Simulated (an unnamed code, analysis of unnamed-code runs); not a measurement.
**A hop of Li in Li5NCl2 (R-3m), charge +1**

Aim: the barrier of one jump in Li5NCl2 (R-3m) at charge +1: Li_i hop between interstitial places. The model is a cell of 72 host atoms with 1 Li put in; Li is the atom that moves.

Main program and level: unnamed code; plane-wave PAW DFT, PBEsol; nudged elastic band between two relaxed defect structures at fixed charge in a uniform background.

## 1. Set-up

The cell holds 73 atoms: 46 Li, 9 N and 18 Cl. Cell: a = 10.815 Å, b = 10.815 Å, c = 9.688 Å, α = 79.3°, β = 79.3°, γ = 60.0°. It derives from Li5NCl2 (space group R-3m). Nearest the centre at fractional (0.500, 0.667, 0.500): Li73 at 1.18 Å, Cl39 at 1.79 Å, Cl48 at 1.79 Å, Li33 at 1.80 Å, Li41 at 1.80 Å, Li42 at 3.01 Å, Li35 at 3.01 Å, Cl15 at 3.12 Å. The cell carries charge +1.

As a file:

```xyz
73
Lattice="-5.4073 9.3657 0.0000 -10.8146 0.0000 0.0000 -1.8024 1.0406 9.4620" Properties=species:S:1:pos:R:3 pbc="T T T"
Li   -3.6049    2.0813    4.7310
Li   -1.8024    1.0406    7.5592
Li   -5.4073    3.1219    1.9028
Li   -1.8024    1.0406    0.2350
Li   -5.4073    3.1219    9.2270
N     0.0000    0.0000    0.0000
Cl   -5.4073    3.1219    6.1897
Cl   -1.8024    1.0406    3.2723
Li   -7.2097    2.0813    4.7310
Li   -5.4073    1.0406    7.5592
Li   -9.0122    3.1219    1.9028
Li   -5.4073    1.0406    0.2350
Li   -9.0122    3.1219    9.2270
N    -3.6049    0.0000    0.0000
Cl   -9.0122    3.1219    6.1897
Cl   -5.4073    1.0406    3.2723
Li  -10.8146    2.0813    4.7310
Li   -9.0122    1.0406    7.5592
Li  -12.6170    3.1219    1.9028
Li   -9.0122    1.0406    0.2350
Li  -12.6170    3.1219    9.2270
N    -7.2097    0.0000    0.0000
Cl  -12.6170    3.1219    6.1897
Cl   -9.0122    1.0406    3.2723
Li   -5.4073    5.2032    4.7310
Li   -3.6049    4.1625    7.5592
Li   -7.2097    6.2438    1.9028
Li   -3.6049    4.1625    0.2350
Li   -7.2097    6.2438    9.2270
N    -1.8024    3.1219    0.0000
Cl   -7.2097    6.2438    6.1897
Cl   -3.6049    4.1625    3.2723
Li   -9.0122    5.2032    4.7310
Li   -7.2097    4.1625    7.5592
Li  -10.8146    6.2438    1.9028
Li   -7.2097    4.1625    0.2350
Li  -10.8146    6.2438    9.2270
N    -5.4073    3.1219    0.0000
Cl  -10.8146    6.2438    6.1897
Cl   -7.2097    4.1625    3.2723
Li  -12.6170    5.2032    4.7310
Li  -10.8146    4.1625    7.5592
Li  -14.4195    6.2438    1.9028
Li  -10.8146    4.1625    0.2350
Li  -14.4195    6.2438    9.2270
N    -9.0122    3.1219    0.0000
Cl  -14.4195    6.2438    6.1897
Cl  -10.8146    4.1625    3.2723
Li   -7.2097    8.3251    4.7310
Li   -5.4073    7.2845    7.5592
Li   -9.0122    9.3657    1.9028
Li   -5.4073    7.2845    0.2350
Li   -9.0122    9.3657    9.2270
N    -3.6049    6.2438    0.0000
Cl   -9.0122    9.3657    6.1897
Cl   -5.4073    7.2845    3.2723
Li  -10.8146    8.3251    4.7310
Li   -9.0122    7.2845    7.5592
Li  -12.6170    9.3657    1.9028
Li   -9.0122    7.2845    0.2350
Li  -12.6170    9.3657    9.2270
N    -7.2097    6.2438    0.0000
Cl  -12.6170    9.3657    6.1897
Cl   -9.0122    7.2845    3.2723
Li  -14.4195    8.3251    4.7310
Li  -12.6170    7.2845    7.5592
Li  -16.2219    9.3657    1.9028
Li  -12.6170    7.2845    0.2350
Li  -16.2219    9.3657    9.2270
N   -10.8146    6.2438    0.0000
Cl  -16.2219    9.3657    6.1897
Cl  -12.6170    7.2845    3.2723
Li  -10.8219    6.1609    4.0492
```

The cell's shortest repeat is 9.7 Å.

## 2. Relaxation of the start point, charge +1

A barrier is counted from a minimum, so both ends are relaxed first. Small random displacements break the symmetry of the ideal sites, so that the defect can distort if it gains by it. The charge of +1 is set by the electron count, and a uniform background keeps the cell neutral.

Input file qp1.start/input.yaml:

```yaml
crystal:
  lattice:
    - [-5.40730521, 9.36572736, -2.0e-08]
    - [-10.81461042, 0.0, 0.0]
    - [-1.80243507, 1.04063639, 9.46197695]
  atoms:
    - { symbol: Li, position: [0.16666667, 0.16666667, 0.5] }
    - { symbol: Li, position: [0.02234385, 0.02234385, 0.79890538] }
    - { symbol: Li, position: [0.31098949, 0.31098949, 0.20109462] }
    - { symbol: Li, position: [0.10835198, 0.10835198, 0.02483221] }
    - { symbol: Li, position: [0.22498136, 0.22498136, 0.97516779] }
    - { symbol: "N", position: [0.0, 0.0, 0.0] }
    - { symbol: Cl, position: [0.26064798, 0.26064798, 0.65416814] }
    - { symbol: Cl, position: [0.07268535, 0.07268535, 0.34583186] }
    - { symbol: Li, position: [0.16666667, 0.5, 0.5] }
    - { symbol: Li, position: [0.02234385, 0.35567718, 0.79890538] }
    - { symbol: Li, position: [0.31098949, 0.64432282, 0.20109462] }
    - { symbol: Li, position: [0.10835198, 0.44168531, 0.02483221] }
    - { symbol: Li, position: [0.22498136, 0.55831469, 0.97516779] }
    - { symbol: "N", position: [0.0, 0.33333333, 0.0] }
    - { symbol: Cl, position: [0.26064798, 0.59398132, 0.65416814] }
    - { symbol: Cl, position: [0.07268535, 0.40601868, 0.34583186] }
    - { symbol: Li, position: [0.16666667, 0.83333333, 0.5] }
    - { symbol: Li, position: [0.02234385, 0.68901051, 0.79890538] }
    - { symbol: Li, position: [0.31098949, 0.97765615, 0.20109462] }
    - { symbol: Li, position: [0.10835198, 0.77501864, 0.02483221] }
    - { symbol: Li, position: [0.22498136, 0.89164802, 0.97516779] }
    - { symbol: "N", position: [0.0, 0.66666667, 0.0] }
    - { symbol: Cl, position: [0.26064798, 0.92731465, 0.65416814] }
    - { symbol: Cl, position: [0.07268535, 0.73935202, 0.34583186] }
    - { symbol: Li, position: [0.5, 0.16666667, 0.5] }
    - { symbol: Li, position: [0.35567718, 0.02234385, 0.79890538] }
    - { symbol: Li, position: [0.64432282, 0.31098949, 0.20109462] }
    - { symbol: Li, position: [0.44168531, 0.10835198, 0.02483221] }
    - { symbol: Li, position: [0.55831469, 0.22498136, 0.97516779] }
    - { symbol: "N", position: [0.33333333, 0.0, 0.0] }
    - { symbol: Cl, position: [0.59398132, 0.26064798, 0.65416814] }
    - { symbol: Cl, position: [0.40601868, 0.07268535, 0.34583186] }
    - { symbol: Li, position: [0.5, 0.5, 0.5] }
    - { symbol: Li, position: [0.35567718, 0.35567718, 0.79890538] }
    - { symbol: Li, position: [0.64432282, 0.64432282, 0.20109462] }
    - { symbol: Li, position: [0.44168531, 0.44168531, 0.02483221] }
    - { symbol: Li, position: [0.55831469, 0.55831469, 0.97516779] }
    - { symbol: "N", position: [0.33333333, 0.33333333, 0.0] }
    - { symbol: Cl, position: [0.59398132, 0.59398132, 0.65416814] }
    - { symbol: Cl, position: [0.40601868, 0.40601868, 0.34583186] }
    - { symbol: Li, position: [0.5, 0.83333333, 0.5] }
    - { symbol: Li, position: [0.35567718, 0.68901051, 0.79890538] }
    - { symbol: Li, position: [0.64432282, 0.97765615, 0.20109462] }
    - { symbol: Li, position: [0.44168531, 0.77501864, 0.02483221] }
    - { symbol: Li, position: [0.55831469, 0.89164802, 0.97516779] }
    - { symbol: "N", position: [0.33333333, 0.66666667, 0.0] }
    - { symbol: Cl, position: [0.59398132, 0.92731465, 0.65416814] }
    - { symbol: Cl, position: [0.40601868, 0.73935202, 0.34583186] }
    - { symbol: Li, position: [0.83333333, 0.16666667, 0.5] }
    - { symbol: Li, position: [0.68901051, 0.02234385, 0.79890538] }
    - { symbol: Li, position: [0.97765615, 0.31098949, 0.20109462] }
    - { symbol: Li, position: [0.77501864, 0.10835198, 0.02483221] }
    - { symbol: Li, position: [0.89164802, 0.22498136, 0.97516779] }
    - { symbol: "N", position: [0.66666667, 0.0, 0.0] }
    - { symbol: Cl, position: [0.92731465, 0.26064798, 0.65416814] }
    - { symbol: Cl, position: [0.73935202, 0.07268535, 0.34583186] }
    - { symbol: Li, position: [0.83333333, 0.5, 0.5] }
    - { symbol: Li, position: [0.68901051, 0.35567718, 0.79890538] }
    - { symbol: Li, position: [0.97765615, 0.64432282, 0.20109462] }
    - { symbol: Li, position: [0.77501864, 0.44168531, 0.02483221] }
    - { symbol: Li, position: [0.89164802, 0.55831469, 0.97516779] }
    - { symbol: "N", position: [0.66666667, 0.33333333, 0.0] }
    - { symbol: Cl, position: [0.92731465, 0.59398132, 0.65416814] }
    - { symbol: Cl, position: [0.73935202, 0.40601868, 0.34583186] }
    - { symbol: Li, position: [0.83333333, 0.83333333, 0.5] }
    - { symbol: Li, position: [0.68901051, 0.68901051, 0.79890538] }
    - { symbol: Li, position: [0.97765615, 0.97765615, 0.20109462] }
    - { symbol: Li, position: [0.77501864, 0.77501864, 0.02483221] }
    - { symbol: Li, position: [0.89164802, 0.89164802, 0.97516779] }
    - { symbol: "N", position: [0.66666667, 0.66666667, 0.0] }
    - { symbol: Cl, position: [0.92731465, 0.92731465, 0.65416814] }
    - { symbol: Cl, position: [0.73935202, 0.73935202, 0.34583186] }
    - { symbol: Li, position: [0.610262, 0.62422, 0.427948] }
total_charge: 1
basis:
  ecutwfc: 420
  xc_grid: 2
hamiltonian:
  xc: pbesol
kpoints:
  mp_grid: { grid: [1, 1, 1] }
scf:
  occupations: { method: fixed }
  max_iter: 120
output:
  forces: true
relax:
  f_tol: 0.015
  max_steps: 70
  random_displacement: { amplitude: 0.03, seed: 2512 }
```

On the command line:

```sh
dft run input.yaml --threads 4 --pin off --max-ram 7536MiB --backend cpu --events-out ev --progress --plain --runs-dir out
```

Numbers of over 12 decimals in the logs are rounded to 6 here.

Output:

```text
[... repeated set-up lines and file paths are left out, and long positions are rounded to six places ...]
The last accepted step is kept in <dir> (removed where the run ends without a failure and the disk answers)
Engine: dft, x86_64-unknown-linux-gnu
Pseudopotentials: kind: paw
Pseudopotential: Li, paw, valence charge 3, recommended cutoff 420 eV (normal), Li.paw
Pseudopotential: N, paw, valence charge 5, recommended cutoff 420 eV (normal), N.paw
Pseudopotential: Cl, paw, valence charge 7, recommended cutoff 420 eV (normal), Cl.paw
Functional definition: PBEsol
  exchange = pbesol_x
  correlation = pbesol_c
Crystal: 73 atoms, lattice volume = 958.372 Å³
Basis set: ecut = 420 eV, 18707 PW (Γ), exchange–correlation on 150×150×144 points (8 copies of the dense FFT grid, shifted against one another)
Bands: 227, of which v1, the nominal top of the filled ones, is band 154 counted from 1 (153 counted from 0)
Symmetry: 1 space group operations
k-points: 1
Non-local potential: Li, projectors of the file, l = 0: 3, l = 1: 2, l = 2: 1
Non-local potential: N, projectors of the file, l = 0: 2, l = 1: 2, l = 2: 1
Non-local potential: Cl, projectors of the file, l = 0: 2, l = 1: 2, l = 2: 2
PAW form: soft (Blöchl's): semilocal exchange-correlation on the pseudo side does not see the compensation charge
PAW frozen core: N, regenerated for the run's functional, and the local potential with it (the file was generated under x = pbe(κ = 0.804, μ = 0.219515), c = pbe(β = 0.066725))
PAW frozen core: Cl, regenerated for the run's functional, and the local potential with it (the file was generated under x = pbe(κ = 0.804, μ = 0.219515), c = pbe(β = 0.066725))
PAW one-centre angular grid: Li, 110 points (default); XC on 64 Gauss nodes
PAW one-centre angular grid: N, 110 points (default); XC on 64 Gauss nodes
PAW one-centre angular grid: Cl, 110 points (default); XC on 64 Gauss nodes
Initial density: superposition of atomic densities (neutral atoms scaled as one to the charged cell's electrons: chi_scale 0, normalization atom), corrected by the library's trained network
Initial wavefunctions: pseudopotential atomic-orbital guess
Functional: x = pbesol(κ = 0.804, μ = 0.123457), c = pbesol(β = 0.046)
SCF iter   1: F=—  HF=-31922.491034 eV  |F-HF|=—  |Δ(HF+E_count)|=         —  Δρ=2.27e-3  dr2=1.75e-1  ethr=1.77e-3  ⟨swp⟩=6.0  Hψ=733  notcnv=0  defer=68
preconditioner: auto → Resta (q_TF=auto, 2.258 Å⁻¹)  ε∞=3.2  [insulator: Δε(μ)=1.989 eV  Ē_g=11.755 eV  n_scr=180 (ndim 8)  ℏωp=17.3 eV  f_vac=0.000  ε∞_Penn≈3.2]
SCF iter   2: F=—  HF=-31922.432412 eV  |F-HF|=—  |Δ(HF+E_count)|=   5.86e-2  Δρ=9.83e-4  dr2=4.61e-2  ethr=5.67e-5  ⟨swp⟩=3.0  Hψ=264  notcnv=0  defer=71
SCF iter   3: F=—  HF=-31922.417202 eV  |F-HF|=—  |Δ(HF+E_count)|=   1.52e-2  Δρ=1.10e-3  dr2=1.52e-2  ethr=1.50e-5  ⟨swp⟩=4.0  Hψ=257  notcnv=0  defer=42
automatic band count: iteration 3 solves 198 bands in place of 227: the levels show a gap, and the empty bands left out lie too high to hold charge; the band table lists the bands solved (type scf.n_extra_bands for more)
SCF iter   4: F=—  HF=-31922.413831 eV  |F-HF|=—  |Δ(HF+E_count)|=   3.37e-3  Δρ=3.17e-4  dr2=2.14e-3  ethr=4.92e-6  ⟨swp⟩=2.0  Hψ=255  notcnv=0  defer=42
SCF iter   5: F=—  HF=-31922.414339 eV  |F-HF|=—  |Δ(HF+E_count)|=   5.08e-4  Δρ=9.98e-5  dr2=1.50e-4  ethr=6.95e-7  ⟨swp⟩=2.0  Hψ=227  notcnv=0  defer=42
SCF iter   6: F=—  HF=-31922.414343 eV  |F-HF|=—  |Δ(HF+E_count)|=   4.24e-6  Δρ=9.04e-5  dr2=1.01e-4  ethr=4.87e-8  ⟨swp⟩=2.0  Hψ=253  notcnv=0  defer=42
SCF iter   7: F=-31922.414328 eV  HF=-31922.414327 eV  |F-HF|=6.36e-7  |Δ(HF+E_count)|=   1.57e-5  Δρ=1.46e-5  dr2=2.30e-6  ethr=1.83e-9  ⟨swp⟩=3.0  Hψ=610  notcnv=0
SCF 1 converged in 7 iterations: F = -31922.414328 eV  dr2 = 2.30e-6
  greatest PAW one-centre occupation: 1.000 electrons in one spin orbital (limit 2), on the Li atom at site 72 (counted from 0), in its partial waves of l = 0
relax step   1: F+E_penalty+E_count = -31922.41432782 eV  Δ(F+E_penalty+E_count) = +0.000e0 eV  max|allowed force component| = 1.594e0 eV/Å  Δτ_max = 0.0000 Å  (7 SCF iters, dr2 threshold 5.63e-6 eV, accepted)
[... the SCF cycles and remarks between the steps are left out from here to the last step ...]
relax step   2: F+E_penalty+E_count = -31923.30869095 eV  Δ(F+E_penalty+E_count) = -8.944e-1 eV  max|allowed force component| = 7.312e-1 eV/Å  Δτ_max = 0.1948 Å  (6 SCF iters, dr2 threshold 1.00e-4 eV, accepted)
relax step   3: F+E_penalty+E_count = -31923.63816478 eV  Δ(F+E_penalty+E_count) = -3.295e-1 eV  max|allowed force component| = 2.015e-1 eV/Å  Δτ_max = 0.2000 Å  (7 SCF iters, dr2 threshold 3.34e-5 eV, accepted)
relax step   4: F+E_penalty+E_count = -31923.68914376 eV  Δ(F+E_penalty+E_count) = -5.098e-2 eV  max|allowed force component| = 8.769e-2 eV/Å  Δτ_max = 0.1174 Å  (7 SCF iters, dr2 threshold 3.09e-6 eV, accepted)
relax step   5: F+E_penalty+E_count = -31923.69170113 eV  Δ(F+E_penalty+E_count) = -2.557e-3 eV  max|allowed force component| = 1.661e-2 eV/Å  Δτ_max = 0.0145 Å  (6 SCF iters, dr2 threshold 5.84e-7 eV, accepted)
SCF iter   1: F=—  HF=-31923.690717 eV  |F-HF|=—  |Δ(HF+E_count)|=         —  Δρ=1.08e-4  dr2=1.33e-4  ethr=4.57e-7  ⟨swp⟩=2.0  Hψ=306  notcnv=0  defer=42
automatic band count: iteration 1 solves 198 bands in place of 227: the levels show a gap, and the empty bands left out lie too high to hold charge; the band table lists the bands solved (type scf.n_extra_bands for more)
SCF iter   2: F=—  HF=-31923.690691 eV  |F-HF|=—  |Δ(HF+E_count)|=   2.59e-5  Δρ=5.56e-5  dr2=3.08e-5  ethr=4.33e-8  ⟨swp⟩=2.0  Hψ=232  notcnv=0  defer=38
SCF iter   3: F=—  HF=-31923.691790 eV  |F-HF|=—  |Δ(HF+E_count)|=   1.10e-3  Δρ=3.16e-5  dr2=1.18e-5  ethr=1.00e-8  ⟨swp⟩=2.0  Hψ=250  notcnv=0  defer=38
SCF iter   4: F=—  HF=-31923.691788 eV  |F-HF|=—  |Δ(HF+E_count)|=   2.11e-6  Δρ=6.00e-6  dr2=4.21e-7  ethr=3.84e-9  ⟨swp⟩=2.0  Hψ=250  notcnv=0  defer=38
SCF iter   5: F=-31923.691788 eV  HF=-31923.691788 eV  |F-HF|=1.82e-9  |Δ(HF+E_count)|=   1.90e-8  Δρ=1.41e-6  dr2=2.47e-8  ethr=3.25e-11  ⟨swp⟩=3.0  Hψ=510  notcnv=0
SCF 6 converged in 5 iterations: F = -31923.691788 eV  dr2 = 2.47e-8
relax step   6: F+E_penalty+E_count = -31923.69178794 eV  Δ(F+E_penalty+E_count) = -8.681e-5 eV  max|allowed force component| = 2.851e-3 eV/Å  Δτ_max = 0.0021 Å  (5 SCF iters, accepted)
SCF converged after 5 iterations
Free energy (F): -31923.691788 eV
Harris-Foulkes:  -31923.691788 eV  (|F-HF|=1.82e-9)
Internal energy: -31923.691788 eV  (E = F + TS)
E sigma→0 (E₀):  -31923.691788 eV
Fermi energy:    4.764004 eV
--- Per-component energies (eV) ---
  E_band       = -4113.571845
  E_kinetic    = 5108.155441
  E_local      = -11617.090652  (includes V_loc(G=0)·N_el)
  E_nonlocal   = -589.670408
  E_hartree    = 3586.745658
  E_xc         = -2951.063758
  E_vxc        = -3529.063398  (∫ρ·V_xc dr)
  E_paw        = -13555.302637  (= ΣΔE_a)
  E_vpaw       = -659.398088  (= ΣTr[D̂ρ^β])
  E_aug_tail   = 0.002983  (compensation charges beyond the density's cutoff)
  E_ewald      = -11907.133082
  E_core_change = 1.664667  (= ΣΔE_core)
  E_smearing   = -0.000000  (= −TS)
  E_closure    = -0.000000  (closes the sum)
  E_deformation_potential = 13.029107  (in the stress; not in F)
  Σ components = -31923.691788   (vs F -31923.691788, Δ=0.00e0)
--- Forces (eV/Å), atoms counted from 1 ---
  atom   1  Li     0.00080713    -0.00015215    -0.00056482
  atom   2  Li     0.00010261     0.00024877    -0.00034467
  [... 12 atoms left out ...]
  atom  15  Cl    -0.00189954     0.00147376    -0.00060736
  [... 7 atoms left out ...]
  atom  23  Cl     0.00111104     0.00180835    -0.00092707
  [... 9 atoms left out ...]
  atom  33  Li     0.00059353    -0.00070903     0.00084310
  [... 1 atom left out ...]
  atom  35  Li    -0.00057468     0.00033416    -0.00161655
  [... 3 atoms left out ...]
  atom  39  Cl    -0.00087868    -0.00060527    -0.00033107
  [... 1 atom left out ...]
  atom  41  Li    -0.00012854     0.00058496    -0.00009763
  atom  42  Li    -0.00009077     0.00071428     0.00035334
  [... 5 atoms left out ...]
  atom  48  Cl    -0.00119793    -0.00109225     0.00108609
  [... 15 atoms left out ...]
  atom  64  Cl    -0.00021719     0.00113082     0.00065352
  [... 8 atoms left out ...]
  atom  73  Li     0.00056786    -0.00024394     0.00092812
  max |Σ_I F_I| component: 8.94e-5 eV/Å
--- Relaxed structure (6 steps of the walk, 6 accepted, 0 SCFs on fresh bases) ---
  F+E_penalty+E_count = -31923.69178794 eV   max|allowed force component| = 2.851e-3 eV/Å
  atoms:
    - { symbol: Li, position: [0.165941, 0.166278, 0.498287] }
    - { symbol: Li, position: [0.021349, 0.021636, 0.801693] }
    [... 12 atoms left out ...]
    - { symbol: Cl, position: [0.257585, 0.594943, 0.655071] }
    [... 7 atoms left out ...]
    - { symbol: Cl, position: [0.257828, 0.930064, 0.654632] }
    [... 9 atoms left out ...]
    - { symbol: Li, position: [0.475213, 0.475394, 0.513993] }
    [... 1 atom left out ...]
    - { symbol: Li, position: [0.645765, 0.646065, 0.182447] }
    [... 3 atoms left out ...]
    - { symbol: Cl, position: [0.591232, 0.591370, 0.668537] }
    [... 1 atom left out ...]
    - { symbol: Li, position: [0.476081, 0.877607, 0.513373] }
    - { symbol: Li, position: [0.349006, 0.692199, 0.799199] }
    [... 5 atoms left out ...]
    - { symbol: Cl, position: [0.407749, 0.736679, 0.349735] }
    [... 15 atoms left out ...]
    - { symbol: Cl, position: [0.736361, 0.408025, 0.349804] }
    [... 8 atoms left out ...]
    - { symbol: Li, position: [0.616853, 0.617193, 0.439392] }
```

Wall time 7.9 s (4 threads of AMD EPYC 9R45, shared host); peak memory 1 GiB; 28 s of CPU time.

The steps of the relaxation:

```
step  energy less that of the first step (eV)  largest force component (eV/Å)
   1                                   0.0000                          1.5941
   2                                  -0.8944                          0.7312
   3                                  -1.2238                          0.2015
   4                                  -1.2748                          0.0877
   5                                  -1.2774                          0.0166
   6                                  -1.2775                          0.0029
```

The atoms that moved most (Å, from the sites as typed, ahead of the random displacement):

```
atom      dx      dy      dz  length
Li33   0.374  -0.217   0.132   0.452
Li41  -0.374  -0.209   0.126   0.447
Li57  -0.007   0.426   0.127   0.444
Li35   0.006  -0.005  -0.177   0.177
Cl39   0.017  -0.010   0.135   0.137
Li73   0.019   0.075   0.108   0.132
Li44   0.000  -0.009  -0.112   0.112
Li60   0.007   0.003  -0.112   0.112
```

Neighbours of Li73 at the end:

```
atom  distance (Å)
Cl39         2.168
Cl72         2.218
Cl48         2.220
Cl64         2.220
Li35         2.431
Li33         2.597
Li57         2.611
Li41         2.612
```

Numbers from this step:

* free energy: -31923.6918 eV
* r.m.s. move of the farther half of the atoms: 0.03501 Å
* largest move from the ideal geometry of this structure, a common shift of the far atoms taken out: 0.4517 Å

The relaxation gained 1.277 eV and ended with a largest force component of 0.0029 eV/Å.

(Part 1 of 4 ends here.)

[Logs are printed without paths, hosts, clocks, repeated set-up lines and the standing remarks that a program may print on its own settings, such as how far it seeks lower states.]

[Hosts, paths, dates, database ids (printed as entryN), source tags and the programs' standing remarks are cut or masked in the printed files.]
